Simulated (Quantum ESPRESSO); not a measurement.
## Near-edge structure at the O K edge of Nd2O3 (P-3m1)

How do site, polarisation and core hole shape the O K edge of Nd2O3 (P-3m1)?

Main program and level: Quantum ESPRESSO 7.5; X-ray absorption near-edge structure, plane-wave PAW LDA, one-electron final states by a Lanczos continued fraction, without spin-orbit coupling.

Most raw output is cut from this account.

## Step 1: Starting point

Symmetry: P-3m1, No. 164, trigonal system. Conventional cell: a = 3.847 Å, b = 3.847 Å, c = 6.020 Å, α = 90.00°, β = 90.00°, γ = 120.00°. Nearest to Nd lie 7 O at 2.31 to 2.68 Å. Nearest to O lie 6 Nd at 2.68 Å. Nearest to O lie 4 Nd at 2.31 to 2.39 Å. Farther neighbours and most contacts between anions are not listed.

## Step 2: The field without a hole

The ground state comes first: it tells whether the system has a gap, which decides how the excited electron is treated.

scf.in reads:

```
&control
   calculation='scf', prefix='x', pseudo_dir='../pp', outdir='tmp', tprnfor=.true.
/
&system
   ibrav=0, nat=5, ntyp=4, nbnd=24
   ecutwfc=50, ecutrho=360
   occupations='smearing', smearing='mv', degauss=0.015
/
&electrons
   conv_thr=5.0e-08, electron_maxstep=120
   mixing_beta=0.5
/
ATOMIC_SPECIES
Nd 1.0 Nd.lda-spdn-kjpaw.UPF
O3 1.0 O.lda-n-kjpaw.UPF
O4 1.0 O.lda-n-kjpaw.UPF
O 1.0 O.lda-n-kjpaw.UPF
CELL_PARAMETERS angstrom
  3.84716233 0.00000000 0.00000000
  -1.92358116 3.33174031 0.00000000
  0.00000000 0.00000000 6.02041543
ATOMIC_POSITIONS crystal
Nd   0.33333333 0.66666667 0.24786006
Nd   0.66666667 0.33333333 0.75213994
O3   0.00000000 0.00000000 0.00000000
O4   0.33333333 0.66666667 0.64516284
O    0.66666667 0.33333333 0.35483716
K_POINTS automatic
8 8 5 0 0 0
```

Nd.lda-spdn-kjpaw.ld1.in reads:

```
&input
   title='Nd', zed=60., rel=1, iswitch=3, dft='PZ',
   config='[Xe] 4f3.0 5d1.0 6s1.5 6p0.5'
/
&inputp
   file_pseudopw='Nd.lda-spdn-kjpaw.UPF', author='',
   lpaw=.true.,
   pseudotype=3,
   lloc=-1,
   rcloc=2.0,
   which_augfun='PSQ',
   rmatch_augfun_nc=.true.,
   nlcc=.true.,
   new_core_ps=.true.,
   rcore=1.1,
   tm=.true.,
   lgipaw_reconstruction=.true., use_paw_as_gipaw=.true.
/
6
5S  1  0  2.00  0.00  1.40  1.70  0.0
6S  2  0  1.50  0.00  1.40  1.70  0.0
5P  2  1  6.00  0.00  1.40  1.90  0.0
6P  3  1  0.50  0.00  1.40  1.90  0.0
5D  3  2  1.00  0.00  1.40  1.80  0.0
5D  3  2  0.00  2.00  1.40  1.80  0.0
```

O.lda-n-kjpaw.ld1.in reads:

```
&input
   title='O', zed=8., rel=1, iswitch=3, dft='PZ',
   config='[He] 2s2 2p4'
/
&inputp
   file_pseudopw='O.lda-n-kjpaw.UPF', author='',
   lpaw=.true.,
   pseudotype=3,
   lloc=-1,
   rcloc=1.1,
   which_augfun='PSQ',
   rmatch_augfun_nc=.true.,
   nlcc=.true.,
   new_core_ps=.true.,
   rcore=0.7,
   tm=.true.,
   lgipaw_reconstruction=.true., use_paw_as_gipaw=.true.
/
4
2S  1  0  2.00  0.00  1.00  1.30  0.0
2S  1  0  0.00  1.00  1.00  1.30  0.0
2P  2  1  4.00  0.00  0.90  1.35  0.0
2P  2  1  0.00  0.05  0.90  1.35  0.0
```

Command:

```
$ OMP_NUM_THREADS=1 mpirun --oversubscribe --bind-to none -np 4 pw.x -nk 4 -in scf.in > scf.out
```

Run time: 17 s. Hardware: 4 MPI ranks of AMD EPYC 9R14 (Zen 4), shared host; peak memory 0.15 GiB; 67 s of CPU time.

Absorbing atoms carry a label of their own (element plus a letter or digit), as the spectrum program needs them as separate species.

The mesh shows a gap of 3.87 eV, so the hole is first treated in a charged cell, without the excited electron.

## Step 3: Spectrum without a core hole, O atom 3

This cheap baseline ignores the attraction of the hole: it shows the absorber's empty states as they are in the ground state.

The absorber has 6 Nd at 2.68 Å (octahedral, site symmetry -3m).

xspectra.in reads:

```
&input_xspectra
   calculation='xanes_dipole', edge='K'
   prefix='x', outdir='tmp', xiabs=2, xe0=11.333
   xonly_plot=.false., x_save_file='xanes.sav'
   xniter=3000, xcheck_conv=20, xerror=0.005
   xcoordcrys=.false., xepsilon(1)=1, xepsilon(2)=0, xepsilon(3)=0
/
&plot
   xnepoint=413, xemin=-10, xemax=45, terminator=.true., cut_occ_states=.true.
   xgamma=0.4
/
&pseudos
   filecore='../O.wfc'
/
&cut_occ
   cut_desmooth=0.1, cut_stepl=0.05, cut_stepu=0.05, cut_ierror=1e-5
/
7 7 4 0 0 0
```

Command:

```
$ OMP_NUM_THREADS=1 mpirun --oversubscribe --bind-to none -np 4 xspectra.x -nk 4 -in xspectra.in > xspectra.out
```

Run time: 42 s. Hardware: 4 MPI ranks; peak memory 0.12 GiB; 2.7 min of CPU time.

The O K spectrum, O atom 3, no core hole (energy from the lowest empty level; intensity scaled to a mean of 1 over the first 20 eV; the points at xe0, where the cut of filled states can leave a spike, are interpolated; polarised curves are means over the symmetry-equivalent atoms):

| E (eV) | isotropic | ε ⊥ c | ε ∥ c |
| --- | --- | --- | --- |
| -2.0 | 0.07 | 0.07 | 0.05 |
| -1.4 | 0.08 | 0.09 | 0.07 |
| -0.8 | 0.12 | 0.14 | 0.09 |
| -0.2 | 0.21 | 0.23 | 0.16 |
| 0.4 | 0.43 | 0.48 | 0.32 |
| 1.0 | 0.98 | 1.20 | 0.53 |
| 1.6 | 1.88 | 2.47 | 0.70 |
| 2.2 | 1.70 | 2.06 | 0.98 |
| 2.8 | 1.58 | 1.47 | 1.81 |
| 3.4 | 1.24 | 0.89 | 1.93 |
| 4.0 | 1.24 | 0.83 | 2.07 |
| 4.6 | 1.56 | 0.91 | 2.84 |
| 5.2 | 1.78 | 1.26 | 2.82 |
| 5.8 | 1.94 | 2.31 | 1.20 |
| 6.4 | 1.97 | 2.60 | 0.69 |
| 7.0 | 1.12 | 1.42 | 0.52 |
| 7.6 | 1.01 | 1.21 | 0.60 |
| 8.2 | 1.08 | 1.17 | 0.91 |
| 8.8 | 1.17 | 1.11 | 1.29 |
| 9.4 | 0.81 | 0.76 | 0.92 |
| 10.0 | 0.57 | 0.53 | 0.63 |
| 10.6 | 0.54 | 0.50 | 0.62 |
| 11.2 | 0.59 | 0.52 | 0.72 |
| 11.8 | 0.58 | 0.53 | 0.66 |
| 12.4 | 0.61 | 0.57 | 0.68 |
| 13.0 | 0.66 | 0.58 | 0.82 |
| 13.6 | 0.69 | 0.63 | 0.81 |
| 14.2 | 0.72 | 0.65 | 0.84 |
| 14.8 | 0.82 | 0.76 | 0.93 |
| 15.4 | 0.65 | 0.57 | 0.80 |
| 16.0 | 0.61 | 0.57 | 0.68 |
| 16.6 | 0.57 | 0.51 | 0.69 |
| 17.2 | 0.63 | 0.69 | 0.51 |
| 17.8 | 0.79 | 0.95 | 0.48 |
| 18.4 | 0.93 | 1.08 | 0.62 |
| 19.0 | 0.84 | 0.89 | 0.76 |
| 19.6 | 0.85 | 0.82 | 0.92 |
| 20.2 | 0.88 | 0.85 | 0.96 |
| 20.8 | 0.91 | 0.94 | 0.86 |
| 21.4 | 0.93 | 0.96 | 0.88 |
| 22.0 | 0.86 | 0.82 | 0.94 |
| 22.6 | 0.83 | 0.82 | 0.85 |
| 23.2 | 0.77 | 0.82 | 0.68 |
| 23.8 | 0.67 | 0.76 | 0.48 |
| 24.4 | 0.55 | 0.62 | 0.43 |
| 25.0 | 0.50 | 0.57 | 0.36 |
| 25.6 | 0.40 | 0.46 | 0.29 |
| 26.2 | 0.38 | 0.43 | 0.28 |
| 26.8 | 0.40 | 0.45 | 0.32 |
| 27.4 | 0.37 | 0.42 | 0.29 |
| 28.0 | 0.37 | 0.42 | 0.29 |
| 28.6 | 0.39 | 0.40 | 0.38 |
| 29.2 | 0.46 | 0.40 | 0.57 |
| 29.8 | 0.50 | 0.41 | 0.67 |
| 30.4 | 0.52 | 0.43 | 0.69 |
| 31.0 | 0.52 | 0.45 | 0.67 |
| 31.6 | 0.55 | 0.39 | 0.88 |

Main maxima below 24 eV (height): 1.7 eV (1.94), 5.0 eV (1.81), 6.2 eV (2.09), 8.6 eV (1.24), 18.4 eV (0.93) and 21.2 eV (0.95). A K edge sees empty p states on the absorber.

## Step 4: Another broadening

The final state's lifetime shortens with energy, so measured features broaden above the edge; the saved Lanczos coefficients are redrawn with a width that grows.

xspectra_plot.in reads:

```
&input_xspectra
   calculation='xanes_dipole', edge='K'
   prefix='x', outdir='tmp', xiabs=2, xe0=11.333
   xonly_plot=.true., x_save_file='xanes.sav'
   xniter=3000, xcheck_conv=20, xerror=0.005
   xcoordcrys=.false., xepsilon(1)=1, xepsilon(2)=0, xepsilon(3)=0
/
&plot
   xnepoint=413, xemin=-10, xemax=45, terminator=.true., cut_occ_states=.true.
   gamma_mode='variable', gamma_energy(1)=4, gamma_energy(2)=25, gamma_value(1)=0.3, gamma_value(2)=2.5
/
&pseudos
   filecore='../O.wfc'
/
&cut_occ
   cut_desmooth=0.1, cut_stepl=0.05, cut_stepu=0.05, cut_ierror=1e-5
/
7 7 4 0 0 0
```

Command:

```
$ OMP_NUM_THREADS=1 xspectra.x -in xspectra_plot.in > xspectra_plot.out
```

Elapsed: 5.3 s, on 1 MPI rank; peak memory 0.05 GiB.

With a Lorentzian half width 0.3 eV up to 4 eV, rising linearly to 2.5 eV at 25 eV (counted from xe0, 1.9 eV below the zero used here), the maxima are 1.7 eV (2.18), 6.0 eV (1.78) and 19.8 eV (0.77).

## Step 5: Spectrum without a core hole, O atom 4

The absorber has 3 Nd at 2.31 Å and 1 Nd at 2.39 Å (distorted tetrahedral, site symmetry 3m).

Edit xspectra.in of step 3 so:

```diff
@@ -2,3 +2,3 @@
    calculation='xanes_dipole', edge='K'
-   prefix='x', outdir='tmp', xiabs=2, xe0=11.333
+   prefix='x', outdir='tmp', xiabs=3, xe0=11.333
    xonly_plot=.false., x_save_file='xanes.sav'
```

Command:

```
$ OMP_NUM_THREADS=1 mpirun --oversubscribe --bind-to none -np 4 xspectra.x -nk 4 -in xspectra.in > xspectra.out
```

Elapsed: 46 s, on 4 MPI ranks; peak memory 0.12 GiB.

The O K spectrum, O atom 4, no core hole (energy from the lowest empty level; intensity scaled to a mean of 1 over the first 20 eV; the points at xe0, where the cut of filled states can leave a spike, are interpolated; polarised curves are means over the symmetry-equivalent atoms):

| E (eV) | isotropic | ε ⊥ c | ε ∥ c |
| --- | --- | --- | --- |
| -2.0 | 0.07 | 0.07 | 0.08 |
| -1.0 | 0.14 | 0.14 | 0.14 |
| 0.0 | 0.58 | 0.64 | 0.47 |
| 1.0 | 1.23 | 1.04 | 1.62 |
| 2.0 | 1.04 | 0.84 | 1.44 |
| 3.0 | 1.04 | 0.92 | 1.27 |
| 4.0 | 1.12 | 0.97 | 1.42 |
| 5.0 | 2.12 | 2.38 | 1.60 |
| 6.0 | 1.80 | 2.14 | 1.11 |
| 7.0 | 0.88 | 0.94 | 0.77 |
| 8.0 | 0.71 | 0.69 | 0.76 |
| 9.0 | 0.89 | 0.94 | 0.79 |
| 10.0 | 0.84 | 0.81 | 0.91 |
| 11.0 | 1.21 | 1.11 | 1.42 |
| 12.0 | 0.97 | 0.78 | 1.35 |
| 13.0 | 0.90 | 0.71 | 1.26 |
| 14.0 | 0.84 | 0.84 | 0.85 |
| 15.0 | 0.87 | 0.99 | 0.64 |
| 16.0 | 0.66 | 0.79 | 0.40 |
| 17.0 | 0.61 | 0.69 | 0.45 |
| 18.0 | 0.66 | 0.76 | 0.45 |
| 19.0 | 0.72 | 0.79 | 0.57 |
| 20.0 | 0.73 | 0.72 | 0.73 |
| 21.0 | 0.72 | 0.64 | 0.90 |
| 22.0 | 0.86 | 0.77 | 1.03 |
| 23.0 | 1.02 | 1.02 | 1.01 |
| 24.0 | 0.93 | 0.81 | 1.18 |
| 25.0 | 0.74 | 0.72 | 0.80 |
| 26.0 | 0.50 | 0.46 | 0.57 |
| 27.0 | 0.60 | 0.60 | 0.60 |
| 28.0 | 0.54 | 0.58 | 0.45 |
| 29.0 | 0.52 | 0.58 | 0.38 |
| 30.0 | 0.59 | 0.71 | 0.37 |
| 31.0 | 0.61 | 0.71 | 0.40 |
| 32.0 | 0.56 | 0.62 | 0.43 |

Main maxima below 24 eV (height): 1.3 eV (1.36), 5.3 eV (2.25), 8.8 eV (0.92), 11.0 eV (1.21), 13.3 eV (0.96) and 22.9 eV (1.02). 

## Step 6: Another broadening

Edit xspectra_plot.in of step 4 so:

```diff
@@ -2,3 +2,3 @@
    calculation='xanes_dipole', edge='K'
-   prefix='x', outdir='tmp', xiabs=2, xe0=11.333
+   prefix='x', outdir='tmp', xiabs=3, xe0=11.333
    xonly_plot=.true., x_save_file='xanes.sav'
```

Command:

```
$ OMP_NUM_THREADS=1 xspectra.x -in xspectra_plot.in > xspectra_plot.out
```

The job ended after 5.6 s (1 MPI rank; peak memory 0.05 GiB).

With a Lorentzian half width 0.3 eV up to 4 eV, rising linearly to 2.5 eV at 25 eV (counted from xe0, 1.9 eV below the zero used here), the maxima are 1.3 eV (1.51), 2.5 eV (1.07), 5.3 eV (1.95), 11.0 eV (1.00) and 22.5 eV (0.77).

## Step 7: Reference energy of the supercell

The photon energy needs a difference of total energies, so the cell and mesh of the coming hole run are first run without a hole.

scf.in reads:

```
&control
   calculation='scf', prefix='x', pseudo_dir='../pp', outdir='tmp', tprnfor=.true.
/
&system
   ibrav=0, nat=15, ntyp=2, nbnd=64
   ecutwfc=50, ecutrho=360
   occupations='fixed'
/
&electrons
   conv_thr=1.5e-07, electron_maxstep=120
   mixing_beta=0.5
/
ATOMIC_SPECIES
Nd 1.0 Nd.lda-spdn-kjpaw.UPF
O 1.0 O.lda-n-kjpaw.UPF
CELL_PARAMETERS angstrom
  5.77074349 3.33174031 0.00000000
  0.00000000 -6.66348061 0.00000000
  1.92358116 3.33174031 -6.02041543
ATOMIC_POSITIONS crystal
Nd   0.08262002 0.58404665 0.75213994
Nd   0.41595335 0.25071331 0.75213994
Nd   0.74928669 0.91737998 0.75213994
Nd   0.58404665 0.74928669 0.24786006
Nd   0.91737998 0.41595335 0.24786006
Nd   0.25071331 0.08262002 0.24786006
O    0.00000000 0.00000000 0.00000000
O    0.33333333 0.66666667 0.00000000
O    0.66666667 0.33333333 0.00000000
O    0.21505428 0.45161239 0.35483716
O    0.54838761 0.11827905 0.35483716
O    0.88172095 0.78494572 0.35483716
O    0.45161239 0.88172095 0.64516284
O    0.78494572 0.54838761 0.64516284
O    0.11827905 0.21505428 0.64516284
K_POINTS automatic
4 4 4 0 0 0
```

Command:

```
$ OMP_NUM_THREADS=1 mpirun --oversubscribe --bind-to none -np 4 pw.x -nk 4 -in scf.in > scf.out
```

It took 99 s on 4 MPI ranks; peak memory 0.39 GiB.

Reference energy: -1588543.946 eV with the cores included.

## Step 8: The atom with a core hole

The final state has one core electron fewer, so a PAW data set is made for an atom with that hole.

O.lda-n-kjpaw-1sch.ld1.in reads:

```
&input
   title='O', zed=8., rel=1, iswitch=3, dft='PZ',
   config='1s1 2s2 2p5'
/
&inputp
   file_pseudopw='O.lda-n-kjpaw-1sch.UPF', author='',
   lpaw=.true.,
   pseudotype=3,
   lloc=-1,
   rcloc=1.1,
   which_augfun='PSQ',
   rmatch_augfun_nc=.true.,
   nlcc=.true.,
   new_core_ps=.true.,
   rcore=0.7,
   tm=.true.,
   zval=7,
   lgipaw_reconstruction=.true., use_paw_as_gipaw=.true.
/
4
2S  1  0  2.00  0.00  1.00  1.30  0.0
2S  1  0  0.00  1.00  1.00  1.30  0.0
2P  2  1  5.00  0.00  0.90  1.35  0.0
2P  2  1  0.00  0.05  0.90  1.35  0.0
```

Command:

```
$ ld1.x < O.lda-n-kjpaw-1sch.ld1.in > O.lda-n-kjpaw-1sch.ld1.out
```

Elapsed: 0.96 s, on 1 MPI rank; peak memory 0.12 GiB.

Removing the core electron and adding it to the valence shell costs the free atom 530.6 eV.

## Step 9: Supercell with FCH, O atom 3

The holes are 6.7 Å apart. The excited electron is left out and a uniform background balances the charge.

Edit scf.in of step 7 so:

```diff
@@ -4,5 +4,6 @@
 &system
-   ibrav=0, nat=15, ntyp=2, nbnd=64
+   ibrav=0, nat=15, ntyp=3, nbnd=64
    ecutwfc=50, ecutrho=360
    occupations='fixed'
+   tot_charge=1
 /
@@ -14,2 +15,3 @@
 Nd 1.0 Nd.lda-spdn-kjpaw.UPF
+O0 1.0 O.lda-n-kjpaw-1sch.UPF
 O 1.0 O.lda-n-kjpaw.UPF
@@ -26,3 +28,3 @@
 Nd   0.25071331 0.08262002 0.24786006
-O    0.00000000 0.00000000 0.00000000
+O0   0.00000000 0.00000000 0.00000000
 O    0.33333333 0.66666667 0.00000000
```

Command:

```
$ OMP_NUM_THREADS=1 mpirun --oversubscribe --bind-to none -np 4 pw.x -nk 4 -in scf.in > scf.out
```

Wall time 83 s (4 MPI ranks); peak memory 0.39 GiB.

Energy with the hole: -1588022.502 eV, cores included.

## Step 10: Spectrum with FCH, O atom 3

The Lanczos recursion gives the spectrum without computing empty bands; each polarisation needs a run of its own on the full k mesh. xe0 is set between filled and empty states, and states below it are cut. The file of filecore holds the core orbital, taken from the hole-free data set.

Edit xspectra.in of step 5 so:

```diff
@@ -2,3 +2,3 @@
    calculation='xanes_dipole', edge='K'
-   prefix='x', outdir='tmp', xiabs=3, xe0=11.333
+   prefix='x', outdir='tmp', xiabs=2, xe0=11.3881
    xonly_plot=.false., x_save_file='xanes.sav'
@@ -17,2 +17,2 @@
 /
-7 7 4 0 0 0
+4 4 4 0 0 0
```

xspectra_1.in, as its differences from xspectra.in of step 10:

```diff
@@ -5,3 +5,3 @@
    xniter=3000, xcheck_conv=20, xerror=0.005
-   xcoordcrys=.false., xepsilon(1)=1, xepsilon(2)=0, xepsilon(3)=0
+   xcoordcrys=.false., xepsilon(1)=0, xepsilon(2)=0, xepsilon(3)=1
 /
```

Command:

```
$ OMP_NUM_THREADS=1 mpirun --oversubscribe --bind-to none -np 4 xspectra.x -nk 4 -in xspectra.in > xspectra.out
```

Run time: 2.7 min. Hardware: 4 MPI ranks; peak memory 0.25 GiB.

The O K spectrum, O atom 3, full core hole (charged cell) (energy from the lowest empty level; intensity scaled to a mean of 1 over the first 20 eV; the points at xe0, where the cut of filled states can leave a spike, are interpolated; polarised curves are means over the symmetry-equivalent atoms):

| E (eV) | isotropic | ε ⊥ c | ε ∥ c |
| --- | --- | --- | --- |
| -2.0 | 0.08 | 0.09 | 0.07 |
| -1.5 | 0.11 | 0.12 | 0.09 |
| -1.0 | 0.15 | 0.17 | 0.12 |
| -0.5 | 0.24 | 0.28 | 0.17 |
| 0.0 | 0.47 | 0.55 | 0.31 |
| 0.5 | 1.04 | 1.26 | 0.60 |
| 1.0 | 2.24 | 2.90 | 0.90 |
| 1.5 | 2.09 | 2.50 | 1.28 |
| 2.0 | 1.56 | 1.50 | 1.68 |
| 2.5 | 1.68 | 1.11 | 2.81 |
| 3.0 | 1.29 | 0.77 | 2.34 |
| 3.5 | 1.20 | 0.75 | 2.09 |
| 4.0 | 1.34 | 0.98 | 2.04 |
| 4.5 | 1.62 | 1.32 | 2.21 |
| 5.0 | 1.65 | 1.82 | 1.30 |
| 5.5 | 1.89 | 2.49 | 0.68 |
| 6.0 | 1.38 | 1.82 | 0.49 |
| 6.5 | 0.92 | 1.19 | 0.40 |
| 7.0 | 0.75 | 0.92 | 0.42 |
| 7.5 | 0.64 | 0.71 | 0.50 |
| 8.0 | 0.89 | 0.92 | 0.84 |
| 8.5 | 0.89 | 0.76 | 1.15 |
| 9.0 | 0.70 | 0.57 | 0.97 |
| 9.5 | 0.54 | 0.47 | 0.66 |
| 10.0 | 0.47 | 0.41 | 0.59 |
| 10.5 | 0.49 | 0.44 | 0.60 |
| 11.0 | 0.54 | 0.48 | 0.67 |
| 11.5 | 0.61 | 0.55 | 0.71 |
| 12.0 | 0.67 | 0.63 | 0.74 |
| 12.5 | 0.68 | 0.61 | 0.82 |
| 13.0 | 0.67 | 0.61 | 0.79 |
| 13.5 | 0.72 | 0.66 | 0.84 |
| 14.0 | 0.80 | 0.76 | 0.87 |
| 14.5 | 0.85 | 0.81 | 0.92 |
| 15.0 | 0.81 | 0.76 | 0.89 |
| 15.5 | 0.66 | 0.65 | 0.68 |
| 16.0 | 0.61 | 0.59 | 0.66 |
| 16.5 | 0.69 | 0.65 | 0.76 |
| 17.0 | 0.79 | 0.87 | 0.63 |
| 17.5 | 0.98 | 1.18 | 0.56 |
| 18.0 | 1.10 | 1.34 | 0.62 |
| 18.5 | 0.94 | 1.06 | 0.70 |
| 19.0 | 0.89 | 0.87 | 0.93 |
| 19.5 | 1.00 | 0.91 | 1.16 |
| 20.0 | 0.99 | 0.95 | 1.07 |
| 20.5 | 0.93 | 0.97 | 0.86 |
| 21.0 | 0.93 | 0.96 | 0.86 |
| 21.5 | 0.92 | 0.90 | 0.94 |
| 22.0 | 0.88 | 0.84 | 0.96 |
| 22.5 | 0.76 | 0.74 | 0.78 |
| 23.0 | 0.69 | 0.71 | 0.64 |
| 23.5 | 0.59 | 0.66 | 0.46 |
| 24.0 | 0.54 | 0.62 | 0.37 |
| 24.5 | 0.49 | 0.56 | 0.35 |
| 25.0 | 0.48 | 0.54 | 0.37 |
| 25.5 | 0.42 | 0.47 | 0.33 |
| 26.0 | 0.39 | 0.43 | 0.32 |
| 26.5 | 0.41 | 0.44 | 0.35 |
| 27.0 | 0.40 | 0.43 | 0.34 |
| 27.5 | 0.42 | 0.45 | 0.35 |
| 28.0 | 0.47 | 0.50 | 0.40 |
| 28.5 | 0.53 | 0.49 | 0.61 |
| 29.0 | 0.58 | 0.42 | 0.88 |
| 29.5 | 0.60 | 0.43 | 0.95 |
| 30.0 | 0.68 | 0.51 | 1.00 |
| 30.5 | 0.72 | 0.56 | 1.03 |
| 31.0 | 0.73 | 0.59 | 1.00 |
| 31.5 | 0.79 | 0.59 | 1.18 |
| 32.0 | 0.79 | 0.57 | 1.23 |

Main maxima below 24 eV (height): 1.1 eV (2.42), 2.5 eV (1.69), 5.5 eV (1.89), 8.2 eV (0.95), 18.0 eV (1.11) and 19.7 eV (1.01). 

The hole costs E(hole) − E(ground) = 521.44 eV, and the lowest empty level of the hole cell lies at 13.33 eV, which puts the zero at 534.77 eV. One term is added: -8.83 eV, since the hole is spin-paired here and a spin-polarised one costs that much less in the free atom (computed apart). The photon energy is then 525.94 eV. The functional and the charged cell's background leave an error in such absolute values: in the free atom LDA prices this hole 4.1 eV below PBE (computed apart), and PBE is itself good to a few eV.

## Step 11: Another broadening

Edit xspectra_plot.in of step 6 so:

```diff
@@ -2,3 +2,3 @@
    calculation='xanes_dipole', edge='K'
-   prefix='x', outdir='tmp', xiabs=3, xe0=11.333
+   prefix='x', outdir='tmp', xiabs=2, xe0=11.3881
    xonly_plot=.true., x_save_file='xanes.sav'
@@ -17,2 +17,2 @@
 /
-7 7 4 0 0 0
+4 4 4 0 0 0
```

Command:

```
$ OMP_NUM_THREADS=1 xspectra.x -in xspectra_plot.in > xspectra_plot.out
```

Run time: 2.7 s. Hardware: 1 MPI rank; peak memory 0.05 GiB.

With a Lorentzian half width 0.3 eV up to 4 eV, rising linearly to 2.5 eV at 25 eV (counted from xe0, 1.9 eV below the zero used here), the maxima are 1.1 eV (2.84), 2.5 eV (1.77), 5.3 eV (1.64) and 18.6 eV (0.84).

## Step 12: Another broadening

The saved Lanczos coefficients are redrawn with another constant width, to see how the features depend on it.

Edit xspectra_plot.in of step 11 so:

```diff
@@ -9,3 +9,3 @@
    xnepoint=413, xemin=-10, xemax=45, terminator=.true., cut_occ_states=.true.
-   gamma_mode='variable', gamma_energy(1)=4, gamma_energy(2)=25, gamma_value(1)=0.3, gamma_value(2)=2.5
+   xgamma=0.25
 /
```

Elapsed: 2.7 s, on 1 MPI rank; peak memory 0.05 GiB.

With a Lorentzian half width 0.25 eV, the maxima are 1.1 eV (3.04), 2.5 eV (1.89), 4.6 eV (1.75), 5.5 eV (2.21), 17.8 eV (1.21) and 19.6 eV (1.05).

## Step 13: Spectrum with FCH, other settings, O atom 3

This attempt departs from the first core-hole run: terminator from yes to no and limit of Lanczos steps from 3000 to 60.

xspectra.in reads:

```
&input_xspectra
   calculation='xanes_dipole', edge='K'
   prefix='x', outdir='tmp', xiabs=2, xe0=11.3881
   xonly_plot=.false., x_save_file='xanes.sav'
   xniter=60, xcheck_conv=20, xerror=0.005
   xcoordcrys=.false., xepsilon(1)=1, xepsilon(2)=0, xepsilon(3)=0
/
&plot
   xnepoint=413, xemin=-10, xemax=45, terminator=.false., cut_occ_states=.true.
   xgamma=0.4
/
&pseudos
   filecore='../O.wfc'
/
&cut_occ
   cut_desmooth=0.1, cut_stepl=0.05, cut_stepu=0.05, cut_ierror=1e-5
/
4 4 4 0 0 0
```

Command:

```
$ OMP_NUM_THREADS=1 mpirun --oversubscribe --bind-to none -np 4 xspectra.x -nk 4 -in xspectra.in > xspectra.out
```

It took 34 s on 4 MPI ranks; peak memory 0.25 GiB.

The run stopped without converging, so none of its numbers is a property of the system.

The fault put into the input: a short continued fraction without a terminator.

The first core-hole run, which has the sound setting, is the one that is kept.

## Step 14: Supercell with FCH, O atom 4

Edit scf.in of step 9 so:

```diff
@@ -15,4 +15,4 @@
 Nd 1.0 Nd.lda-spdn-kjpaw.UPF
+O 1.0 O.lda-n-kjpaw.UPF
 O0 1.0 O.lda-n-kjpaw-1sch.UPF
-O 1.0 O.lda-n-kjpaw.UPF
 CELL_PARAMETERS angstrom
@@ -28,6 +28,6 @@
 Nd   0.25071331 0.08262002 0.24786006
-O0   0.00000000 0.00000000 0.00000000
+O    0.00000000 0.00000000 0.00000000
 O    0.33333333 0.66666667 0.00000000
 O    0.66666667 0.33333333 0.00000000
-O    0.21505428 0.45161239 0.35483716
+O0   0.21505428 0.45161239 0.35483716
 O    0.54838761 0.11827905 0.35483716
```

Command:

```
$ OMP_NUM_THREADS=1 mpirun --oversubscribe --bind-to none -np 4 pw.x -nk 4 -in scf.in > scf.out
```

Elapsed: 78 s, on 4 MPI ranks; peak memory 0.39 GiB.

Energy with the hole: -1588022.263 eV, cores included.

(Part 1 of 2 ends here.)

[Logs are printed without paths, hosts, clocks, repeated set-up lines and the standing remarks that a program may print on its own settings, such as how far it seeks lower states.]

[Hosts, paths, dates, database ids (printed as entryN), source tags and the programs' standing remarks are cut or masked in the printed files.]

[Lists of maxima count a maximum above −3 eV only where it reaches 4 % of the highest in the window and stands out from its surroundings by 2 % of it (1.5 % where it reaches 55 %); shoulders and weaker maxima are passed over, and of the rest the first, up to two pre-edge ones and the few strongest are named.]
